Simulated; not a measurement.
**V_O (site 2) in KSbO3 (R-3), charge +2**

Wanted: the geometry of V_O (site 2) at charge +2 in KSbO3 (R-3), and the states that it brings. We take a cell of 40 host atoms with 1 O taken out.

Program: an electronic-structure code. Level of theory: plane-wave PAW DFT, LDA; relaxation and single points of a defect supercell at fixed charge in a uniform background. Results are calculated unless marked as measured.

Report form: the programs' logs are mostly left out.

### Step 1. The starting structure

The cell holds 39 atoms: 8 K, 8 Sb and 23 O. Cell: a = 10.724 Å, b = 10.724 Å, c = 6.693 Å, α = 66.4°, β = 66.4°, γ = 60.0°. It derives from KSbO3 (space group R-3). Nearest the centre at fractional (0.221, 0.518, 0.692): Sb14 at 1.99 Å, Sb3 at 2.01 Å, O7 at 2.53 Å, K11 at 2.54 Å, K2 at 2.79 Å, O6 at 2.80 Å, O29 at 2.80 Å, O10 at 2.89 Å. The cell carries charge +2.

As a file:

```xyz
39
Lattice="-5.3618 9.2870 0.0000 -10.7237 0.0000 0.0000 -2.6809 1.5478 5.9339" Properties=species:S:1:pos:R:3 pbc="T T T"
K    -5.3618    3.0957    5.4942
K    -5.3618    3.0957    0.4396
Sb   -8.0427    4.6435    2.9096
Sb   -2.6809    1.5478    3.0243
O    -4.2738    1.2663    1.8278
O    -6.4498    4.9250    4.1061
O    -7.4901    3.0681    1.8278
O    -3.2336    3.1232    4.1061
O    -4.3216    4.9526    1.8278
O    -6.4021    1.2388    4.1061
K   -10.7237    3.0957    5.4942
K   -10.7237    3.0957    0.4396
Sb  -13.4046    4.6435    2.9096
Sb   -8.0427    1.5478    3.0243
O    -9.6357    1.2663    1.8278
O   -11.8116    4.9250    4.1061
O   -12.8519    3.0681    1.8278
O    -9.6834    4.9526    1.8278
O   -11.7639    1.2388    4.1061
K    -8.0427    7.7391    5.4942
K    -8.0427    7.7391    0.4396
Sb  -10.7237    9.2870    2.9096
Sb   -5.3618    6.1913    3.0243
O    -6.9548    5.9098    1.8278
O    -9.1307    9.5685    4.1061
O   -10.1710    7.7116    1.8278
O    -5.9145    7.7667    4.1061
O    -7.0025    9.5960    1.8278
O    -9.0830    5.8822    4.1061
K   -13.4046    7.7391    5.4942
K   -13.4046    7.7391    0.4396
Sb  -16.0855    9.2870    2.9096
Sb  -10.7237    6.1913    3.0243
O   -12.3166    5.9098    1.8278
O   -14.4926    9.5685    4.1061
O   -15.5328    7.7116    1.8278
O   -11.2763    7.7667    4.1061
O   -12.3643    9.5960    1.8278
O   -14.4448    5.8822    4.1061
```

Screening for the image-charge correction: ε∞ = (3.51, 3.51, 2.86), ε0 = (8.27, 8.27, 5.66), computed on the host (DFPT, LDA).

The cell's shortest repeat is 6.7 Å.

### Step 2. Relaxing the atoms, LDA

Each atom starts 0.05 Å or so off its site in a random direction. Forces are taken at one point at (¼, ¼, ¼). The cell holds 2 electrons fewer than the neutral one, with a uniform background that keeps it neutral on the whole.

The input, qp2.relax/input.yaml:

```yaml
crystal:
  lattice:
    - [-2.68091384, 4.64347898, -1.0e-08]
    - [-5.36182767, 0.0, 0.0]
    - [-2.68091384, 1.54782634, 5.93385521]
  atoms:
    - { symbol: K, position: [0.35802836, 0.35802836, 0.92591492] }
    - { symbol: K, position: [0.64197164, 0.64197164, 0.07408508] }
    - { symbol: Sb, position: [0.83655347, 0.83655347, 0.49033959] }
    - { symbol: Sb, position: [0.16344653, 0.16344653, 0.50966041] }
    - { symbol: O, position: [0.170029, 0.55805976, 0.30802558] }
    - { symbol: O, position: [0.829971, 0.44194024, 0.69197442] }
    - { symbol: O, position: [0.55805976, 0.96388566, 0.30802558] }
    - { symbol: O, position: [0.44194024, 0.03611434, 0.69197442] }
    - { symbol: O, position: [0.96388566, 0.170029, 0.30802558] }
    - { symbol: O, position: [0.03611434, 0.829971, 0.69197442] }
  supercell: [2, 2, 1]
  defects: [{ vacancy: 17 }]
total_charge: 2
basis:
  ecutwfc: 420
  xc_grid: 2
hamiltonian:
  xc: lda
kpoints:
  mp_grid: { grid: [1, 1, 1], shift: [0.25, 0.25, 0.25] }
scf:
  occupations: { method: fixed }
  max_iter: 100
output:
  forces: true
  charged_corrections: { epsilon: [3.51, 3.51, 2.86], static_epsilon: [8.27, 8.27, 5.66] }
relax:
  f_tol: 0.02
  max_steps: 80
  random_displacement: { amplitude: 0.05, seed: 66 }
checkpoint:
  write: "../qp2.relax.run"
  compress: false
  write_wavefunctions: true
  write_every: 100000
```

Started as:

```
$ dft run input.yaml --threads 2 --pin off --max-ram 3768MiB --backend cpu --events-out ev --progress --plain --runs-dir out
```

The job ended after 70 s (2 threads of Arm Neoverse V2, shared host; peak memory 0.93 GiB).

The steps of the relaxation:

```tsv
step	energy less that of the first step (eV)	largest force component (eV/Å)
1	0.0000	4.1718
2	-2.2886	2.0984
3	-2.9769	0.9008
4	-3.1589	0.2352
5	-3.1642	0.3378
6	-3.2142	0.0526
7	-3.2157	0.0163
```

The atoms that moved most (Å, from the sites as typed, ahead of the random displacement, the mean shift of all atoms taken out):

```tsv
atom	dx	dy	dz	length
O7	-0.172	0.018	0.567	0.593
Sb14	0.083	-0.310	-0.128	0.345
K2	-0.122	0.048	0.253	0.285
Sb3	0.002	0.281	-0.042	0.284
O29	-0.123	-0.212	0.139	0.281
O38	0.155	-0.063	-0.155	0.228
O15	0.107	-0.108	-0.103	0.184
O26	0.122	-0.101	0.058	0.169
```

Final coordinates:

```xyz
39
Lattice="-5.3618 9.2870 0.0000 -10.7237 0.0000 0.0000 -2.6809 1.5478 5.9339" Properties=species:S:1:pos:R:3 pbc="T T T"
K    -5.3930    3.1512    5.4431
K    -5.4907    3.1368    0.7016
Sb   -8.0476    4.9174    2.8768
Sb   -2.6724    1.5747    2.9814
O    -4.2517    1.2233    1.7835
O    -6.5507    5.0474    4.1413
O    -7.6688    3.0791    2.4040
O    -3.2793    3.1007    4.0850
O    -4.3695    4.9752    1.8703
O    -6.3943    1.1535    4.0457
K   -10.6922    3.0585    5.3875
K   -10.7544    3.0457    0.4545
Sb  -13.4498    4.6288    2.9251
Sb   -7.9666    1.2311    2.9056
O    -9.5356    1.1516    1.7332
O   -11.8622    4.8786    4.1318
O   -12.8945    3.1005    1.7969
O    -9.6980    4.9536    1.8537
O   -11.7291    1.3042    4.0287
K    -8.0525    7.6912    5.4942
K    -8.0270    7.8213    0.3681
Sb  -10.5972    9.2096    2.8900
Sb   -5.3184    6.2484    3.0693
O    -6.9117    5.9874    1.7750
O    -9.0592    9.5476    4.0798
O   -10.0558    7.6040    1.8946
O    -5.9412    7.8197    4.0948
O    -6.9822    9.6471    1.7581
O    -9.2126    5.6640    4.2536
K   -13.4093    7.7444    5.5407
K   -13.4595    7.6723    0.3853
Sb  -16.1286    9.3028    2.8638
Sb  -10.8154    6.1544    3.0644
O   -12.3619    5.9197    1.8608
O   -14.5368    9.6827    4.1505
O   -15.4756    7.7289    1.8671
O   -11.2773    7.7601    4.1105
O   -12.2164    9.5263    1.6813
O   -14.4606    5.8696    4.1630
```

The largest force component ends at 0.0163 eV/Å, within the tolerance of 0.02 eV/Å. The energy fell by 3.22 eV, counted from the randomly displaced start.

Neighbours of the ideal centre at the end:

```tsv
atom	distance (Å)
O7	1.938
Sb3	2.243
Sb14	2.327
K11	2.458
O29	2.619
O35	2.789
O6	2.808
O10	2.954
K2	3.003
```

### Step 3. Single point

The relaxed structure is kept and the sampling changed to a 2×2×2 shifted mesh. This run also reports how far each state near the gap is spread.

The sampling is now a 2×2×2 shifted mesh.

The input, qp2.point/input.yaml:

```yaml
crystal:
  checkpoint: "../qp2.relax.run"
  host: checkpoint
total_charge: 2
basis:
  ecutwfc: 420
  xc_grid: 2
hamiltonian:
  xc: lda
kpoints:
  mp_grid: { grid: [2, 2, 2], shift: [0.5, 0.5, 0.5] }
scf:
  occupations: { method: fermi_dirac, width: 0.01 }
  max_iter: 100
output:
  forces: true
  eigenvalues: true
  charged_corrections:
    epsilon: [3.51, 3.51, 2.86]
    static_epsilon: [8.27, 8.27, 5.66]
    defect_position: [0.221382, 0.518517, 0.68707]
  eigenstates: { localisation: true }
  populations: true
  band_densities: [{ bands: [v1, v1] }, { bands: [c1, c1] }]
  write_density: true
  write_potential: true
  volumetric_format: npy
checkpoint:
  write: "../qp2.point.run"
  compress: false
  write_wavefunctions: false
  write_every: 100000
```

Elapsed: 63 s, on 2 threads; peak memory 1.5 GiB; 2.1 min of CPU time.

Under LDA at a 2×2×2 shifted mesh the largest force component on this structure is 0.03 eV/Å.

From eigenstates.tsv, first k-point; energies on the run's zero. The participation number counts the atoms that a state is spread over, of 39; bands count from 0.

```tsv
spin	band	energy (eV)	occupation	participation	largest share on	share
both	158	5.209	2.00	17.3	O34	0.10
both	159	5.247	2.00	15.2	O5	0.12
both	160	5.286	2.00	15.3	O17	0.11
both	161	5.320	2.00	13.6	O28	0.13
both	162	5.347	2.00	7.8	O17	0.24
both	163	5.406	2.00	8.9	O8	0.21
both	164	8.239	0.00	20.0	O7	0.10
both	165	9.548	0.00	22.2	Sb14	0.10
both	166	9.832	0.00	23.5	Sb3	0.09
both	167	10.166	0.00	23.2	Sb32	0.09
both	168	10.676	0.00	30.3	Sb23	0.05
```

Under LDA at the first k-point of a 2×2×2 shifted mesh, the highest filled state is spread over 9 of 39 atoms, and the lowest empty one, 2.83 eV above it, is spread over 20 of 39 atoms.

Löwdin populations of the atoms near the centre, and their excess over far atoms of the same element, which can also hold differences between inequivalent host sites (the log counts sites from 0):

```tsv
atom	distance from the centre (Å)	electrons	excess
O7	1.94	6.849	-0.020
Sb3	2.24	12.830	0.008
Sb14	2.33	12.836	0.014
K11	2.46	8.159	-0.015
O29	2.62	6.851	-0.018
O35	2.79	6.841	-0.028
O6	2.81	6.852	-0.016
O10	2.95	6.852	-0.017
```

Smooth density of the highest filled band in the bc plane at fractional x = 0.221, through the centre, with atoms of K and O within 0.45 Å of it.

Values in Å⁻³, 10 rows by 16 columns, each cell a mean:
```
0.00 0.00 0.00 0.00 0.00 0.00 0.00 0.00 0.00 0.00 0.00 0.00 0.00 0.00 0.00 0.01
0.05 0.01 0.00 0.00 0.00 0.00 0.00 0.00 0.00 0.00 0.00 0.00 0.00 0.00 0.01 0.05
0.41 0.07 0.00 0.00 0.00 0.00 0.00 0.00 0.00 0.00 0.00 0.00 0.00 0.00 0.01 0.16
0.35 0.17 0.01 0.00 0.00 0.00 0.00 0.00 0.00 0.00 0.00 0.00 0.00 0.00 0.00 0.05
0.03 0.04 0.01 0.00 0.00 0.00 0.00 0.00 0.00 0.00 0.00 0.00 0.00 0.00 0.00 0.00
0.03 0.01 0.00 0.00 0.00 0.00 0.00 0.00 0.00 0.00 0.00 0.00 0.00 0.00 0.00 0.02
0.05 0.03 0.00 0.00 0.00 0.00 0.00 0.00 0.00 0.00 0.00 0.00 0.00 0.00 0.01 0.02
0.02 0.02 0.00 0.00 0.00 0.00 0.00 0.00 0.00 0.00 0.00 0.00 0.00 0.00 0.00 0.01
0.00 0.00 0.00 0.00 0.00 0.00 0.00 0.00 0.00 0.00 0.00 0.00 0.00 0.00 0.00 0.00
0.00 0.00 0.00 0.00 0.00 0.00 0.00 0.00 0.00 0.00 0.00 0.00 0.00 0.00 0.00 0.00
```
Columns run along b (10.7 Å), rows up along c (6.7 Å). Atoms in or near the plane, at fractional coordinates: K at (0.18, 0.92), O at (0.48, 0.41), O at (0.02, 0.69), K at (0.68, 0.91).

Smooth density of the lowest empty band in the bc plane at fractional x = 0.221, through the centre, with atoms of K and O within 0.45 Å of it.

Ten steps, logarithmic in the rise over the least value, from '0' (0.00 Å⁻³) to '9' (0.20 Å⁻³), each cell a mean:
```
000000000111111100111000000000
000001100112222210121000000000
000001100112333321012100000000
000000100012334433101100000000
210000000012344443310000000002
431000000001234544321000000003
441000000000123444432100000001
110000000000012134432100000000
000000000000147632332100000000
000000000000048972121100000000
100000000001114774011000000000
110000000001233331000000000000
000000000000133321000000000000
000000000000123332110000000000
000000000000012232210000000000
000000000000001122110000000000
000000000000000111000000000000
000000000000011100000000000000
```
Columns run along b (10.7 Å), rows up along c (6.7 Å). Atoms in or near the plane, at fractional coordinates: K at (0.18, 0.92), O at (0.48, 0.41), O at (0.02, 0.69), K at (0.68, 0.91).

Valence density in the bc plane at fractional x = 0.221, through the centre, with atoms of K and O within 0.45 Å of it. It is the smooth field of the valence electrons, not physical close to the nuclei.

Values in e/Å³, 10 rows by 16 columns, each cell a mean:
```
0.1 0.9 3.3 2.0 0.2 0.0 0.0 0.0 0.1 0.9 2.9 1.4 0.1 0.0 0.1 0.1
0.5 0.4 2.0 2.2 0.4 0.0 0.0 0.0 0.0 0.4 2.2 2.0 0.3 0.0 0.1 0.4
4.7 1.0 0.2 0.4 0.1 0.0 0.0 0.0 0.0 0.0 0.2 0.4 0.1 0.0 0.1 1.8
4.3 2.0 0.2 0.0 0.0 0.0 0.1 0.1 0.1 0.0 0.0 0.0 0.0 0.0 0.1 0.8
0.6 0.5 0.1 0.0 0.0 0.0 0.2 0.8 0.5 0.1 0.0 0.0 0.0 0.0 0.1 0.2
0.7 0.2 0.1 0.0 0.0 0.0 0.2 2.1 2.7 0.4 0.0 0.0 0.0 0.0 0.1 0.6
1.7 0.5 0.1 0.1 0.1 0.1 0.1 0.6 1.5 0.4 0.1 0.1 0.0 0.0 0.1 0.9
0.7 0.4 0.1 0.1 0.2 0.4 0.2 0.1 0.1 0.1 0.1 0.1 0.1 0.2 0.1 0.2
0.1 0.1 0.1 0.1 0.1 0.5 0.5 0.1 0.0 0.1 0.0 0.1 0.2 0.6 0.5 0.1
0.1 0.5 0.9 0.3 0.0 0.1 0.2 0.1 0.1 0.4 0.6 0.2 0.1 0.3 0.4 0.1
```
Columns run along b (10.7 Å), rows up along c (6.7 Å). Atoms in or near the plane, at fractional coordinates: K at (0.18, 0.92), O at (0.48, 0.41), O at (0.02, 0.69), K at (0.68, 0.91).

### Step 4. A variation

The first relaxation is repeated from undisplaced atoms, with a change in its input.

The input, qp2.try0/input.yaml:

```yaml
crystal:
  lattice:
    - [-2.68091384, 4.64347898, -1.0e-08]
    - [-5.36182767, 0.0, 0.0]
    - [-2.68091384, 1.54782634, 5.93385521]
  atoms:
    - { symbol: K, position: [0.35802836, 0.35802836, 0.92591492] }
    - { symbol: K, position: [0.64197164, 0.64197164, 0.07408508] }
    - { symbol: Sb, position: [0.83655347, 0.83655347, 0.49033959] }
    - { symbol: Sb, position: [0.16344653, 0.16344653, 0.50966041] }
    - { symbol: O, position: [0.170029, 0.55805976, 0.30802558] }
    - { symbol: O, position: [0.829971, 0.44194024, 0.69197442] }
    - { symbol: O, position: [0.55805976, 0.96388566, 0.30802558] }
    - { symbol: O, position: [0.44194024, 0.03611434, 0.69197442] }
    - { symbol: O, position: [0.96388566, 0.170029, 0.30802558] }
    - { symbol: O, position: [0.03611434, 0.829971, 0.69197442] }
  supercell: [2, 2, 1]
  defects: [{ vacancy: 17 }]
total_charge: 2
basis:
  ecutwfc: 420
  xc_grid: 2
hamiltonian:
  xc: lda
kpoints:
  mp_grid: { grid: [1, 1, 1], shift: [0.25, 0.25, 0.25] }
scf:
  occupations: { method: fermi_dirac, width: 0.01 }
  max_iter: 100
output:
  forces: true
  charged_corrections:
    epsilon: [3.51, 3.51, 2.86]
    static_epsilon: [8.27, 8.27, 5.66]
    defect_position: [0.221382, 0.518517, 0.68707]
relax:
  f_tol: 0.02
  max_steps: 40
  escape_saddle: false
```

Run time: 66 s. Hardware: 2 threads; peak memory 0.88 GiB; 2.1 min of CPU time.

The change under test: symmetric start. Keys that steer the run, such as step limits, occupations and the start, can differ too, as the input shows.

Step by step:

```tsv
step	energy less that of the first step (eV)	largest force component (eV/Å)
1	0.0000	4.1458
2	-1.6050	1.5486
3	-2.0644	0.9597
4	-2.1804	0.4086
5	-2.2465	0.1898
6	-2.2594	0.0430
7	-2.2602	0.0060
```

The atoms that moved most (Å):

```tsv
atom	dx	dy	dz	length
O7	-0.170	0.018	0.567	0.592
Sb14	0.081	-0.308	-0.125	0.342
Sb3	0.005	0.280	-0.042	0.284
K2	-0.121	0.048	0.251	0.283
O29	-0.122	-0.213	0.138	0.282
O38	0.151	-0.063	-0.153	0.224
O15	0.104	-0.103	-0.100	0.177
O26	0.120	-0.100	0.057	0.167
```

The relaxed structure:

```xyz
39
Lattice="-5.3618 9.2870 0.0000 -10.7237 0.0000 0.0000 -2.6809 1.5478 5.9339" Properties=species:S:1:pos:R:3 pbc="T T T"
K    -5.3868    3.1551    5.4356
K    -5.4830    3.1436    0.6911
Sb   -8.0381    4.9240    2.8680
Sb   -2.6686    1.5804    2.9735
O    -4.2481    1.2298    1.7759
O    -6.5405    5.0533    4.1319
O    -7.6600    3.0862    2.3945
O    -3.2734    3.1084    4.0756
O    -4.3608    4.9830    1.8596
O    -6.3903    1.1580    4.0398
K   -10.6807    3.0629    5.3767
K   -10.7470    3.0568    0.4435
Sb  -13.4412    4.6348    2.9147
Sb   -7.9615    1.2401    2.8988
O    -9.5318    1.1632    1.7274
O   -11.8532    4.8828    4.1210
O   -12.8885    3.1047    1.7875
O    -9.6872    4.9621    1.8431
O   -11.7264    1.3088    4.0220
K    -8.0460    7.6984    5.4840
K    -8.0223    7.8255    0.3598
Sb  -10.5937    9.2155    2.8817
Sb   -5.3093    6.2558    3.0600
O    -6.9022    5.9950    1.7669
O    -9.0562    9.5545    4.0723
O   -10.0509    7.6112    1.8852
O    -5.9327    7.8261    4.0866
O    -6.9781    9.6513    1.7513
O    -9.2045    5.6691    4.2444
K   -13.4023    7.7535    5.5305
K   -13.4517    7.6778    0.3775
Sb  -16.1230    9.3105    2.8556
Sb  -10.8067    6.1597    3.0549
O   -12.3521    5.9234    1.8497
O   -14.5327    9.6932    4.1437
O   -15.4671    7.7376    1.8587
O   -11.2707    7.7646    4.1016
O   -12.2129    9.5333    1.6746
O   -14.4500    5.8785    4.1513
```

With the change (symmetric start) the relaxation ends 0.000 eV below the first, level with it.

From the caveats of place-levels on the LDA run of this state at a 2×2×2 shifted mesh, each cut to its opening words:

- charge +2: how wide its charge is, is not read beside other atoms or cores, and a band state would take no correction
- charge +2: the far atoms show a dipole or second moment of the defect's charge, for which the correction takes or leaves out 0.232 eV: further moments aren't read, and [...]
- charge +2: its displacements don't fall off away from the defect: farther atoms stand 0.081 Å off the host's places

The relaxation ends 58 meV an atom lower, with a largest force component of 0.0060 eV/Å.

### Step 5. What came out

| Item | Value |
| --- | --- |
| charge | +2 |
| total moment | none, the run has no spin polarisation |
| energy gained in the first finished relaxation of this state as set up | 3.22 eV, from the randomly displaced start |
| largest displacement from the ideal sites | 0.59 Å |
| atoms nearest to the centre | O 1.94, Sb 2.24, Sb 2.33, K 2.46, O 2.62, O 2.79, O 2.81 Å |
| correction by place-levels, image charge and alignment (LDA) | 0.81 eV |
| highest filled state at the first k-point | spread over 9 of 39 atoms |
| lowest empty state at the first k-point | 2.83 eV above it, spread over 20 of 39 atoms |

At charge +2 the cell relaxes by 3.22 eV from its start (a figure that depends in part on that start) in its first finished relaxation; after the last one (LDA) atoms stand up to 0.59 Å from the ideal sites; at the first k-point the highest filled state is spread over 9 of 39 atoms and the lowest empty one lies 2.83 eV above it. place-levels (LDA) holds charge +2 at 0 μB, and puts (+2/+1) at 1.83 eV (no change of the lowest state) above the valence top, with a gap of 3.01 eV. The energy fell by 3.216 eV from the randomly displaced start; against the sites as typed, O7 ends farthest off, by 0.59 Å, once the mean shift is taken out. With the change (symmetric start) the relaxation ends 0.000 eV below the first, level with it. What this leaves open: the images are only 6.7 Å apart; LDA makes the gap too small and tends to spread out bound carriers; spin–orbit coupling, which can matter with heavy atoms, is left out.

[Logs are printed without paths, hosts, clocks, repeated set-up lines and the standing remarks that a program may print on its own settings, such as how far it seeks lower states.]

[Hosts, paths, dates, database ids (printed as entryN), source tags and the programs' standing remarks are cut or masked in the printed files.]

[A defect's name tells the site on which it was built; relaxed atoms can leave that site.]

[For some hosts the program warned that the k-mesh of the response run may be too coarse for force constants and the static dielectric constant; such warnings are not shown here.]
